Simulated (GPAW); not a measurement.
# A resonance of the Cu K edge of Cu (Copper, Fm-3m) against bond length

The cell was scaled uniformly, with the atoms at fixed fractional places, and the Cu K spectrum of atom 1 (12 Cu at 2.56 Å (cuboctahedral, site symmetry m-3m) at V × 1) was computed each time (GPAW, LDA, excited-electron core hole (neutral cell), 13-atom cell with 5.7 Å between holes, 7×7×7 k points, dipole transitions, Gaussian full width 1.55 eV up to 4 eV, rising linearly to 3.5 eV at 25 eV). One of the maxima over 12 eV that can be followed through the series is drawn at random; its energy counts from each run's own zero, the lowest empty level, and is refined by a parabola through three grid points.

| volume | nearest distance R (Å) | maximum (eV) |
| --- | --- | --- |
| V × 0.94 | 2.504 | ? |
| V × 0.97 | 2.530 | 22.59 |
| V × 1 | 2.556 | 22.18 |
| V × 1.03 | 2.582 | 21.79 |
| V × 1.06 | 2.606 | 21.40 |

A scattering resonance should follow E = a + b/R². Fit this to the given rows and predict the maximum at V × 0.94.

With x = 1/R²: 0.15623, 0.15307, 0.15000 and 0.14725 Å⁻², mean 0.15164; the mean of E is 21.990 eV. Σ(x − x̄)(E − Ē) = 0.005944 and Σ(x − x̄)² = 4.507e-05, so b = 131.9 eV Å² and a = 21.990 − 131.9 × 0.15164 = 1.99 eV. The line passes the given rows within 0.02 eV. At R = 2.504 Å, x = 0.15949 and E = 23.03 eV. The run gives 23.00 eV: the extrapolation misses by +0.03 eV, against a total move of 1.60 eV over the series. The offset a shouldn't be read as the rule's energy origin: the zero itself moves with volume. Over so small a range of R any smooth trend fits this form. The script folds with a Gaussian, whereas the core hole's own line is a Lorentzian, so the onset is too steep and the first peak too high. The holes are only 5.7 Å apart, so the shape is probably not converged with cell size; no larger cell was run here.

Wall times in the study that this comes from, which may hold more runs than are used here (GPAW, LDA, Cu, cutoff 430 eV), all on 4 MPI ranks of Arm Neoverse V1, shared host:

| run | atoms | k-mesh | spectrum's k-mesh | empty bands | core hole | wall time |
| --- | --- | --- | --- | --- | --- | --- |
| SCF | 1 | 12×12×12 | – | – | – | 7.8 s |
| core-level spectrum | 13 | 5×5×5 | 7×7×7 | 94 | XCH | 3.7 min |
| core-level spectrum | 13 | 5×5×5 | 7×7×7 | 89 | XCH | 3.4 min |
| core-level spectrum | 13 | 5×5×5 | 7×7×7 | 92 | XCH | 3.7 min |
| core-level spectrum | 13 | 5×5×5 | 7×7×7 | 97 | XCH | 3.9 min |
| core-level spectrum | 13 | 5×5×5 | 7×7×7 | 100 | XCH | 4 min |

[Hosts, paths, dates, database ids (printed as entryN), source tags and the programs' standing remarks are cut or masked in the printed files.]

[Lists of maxima count a maximum above −3 eV only where it reaches 4 % of the highest in the window and stands out from its surroundings by 2 % of it (1.5 % where it reaches 55 %); shoulders and weaker maxima are passed over, and of the rest the first, up to two pre-edge ones and the few strongest are named.]
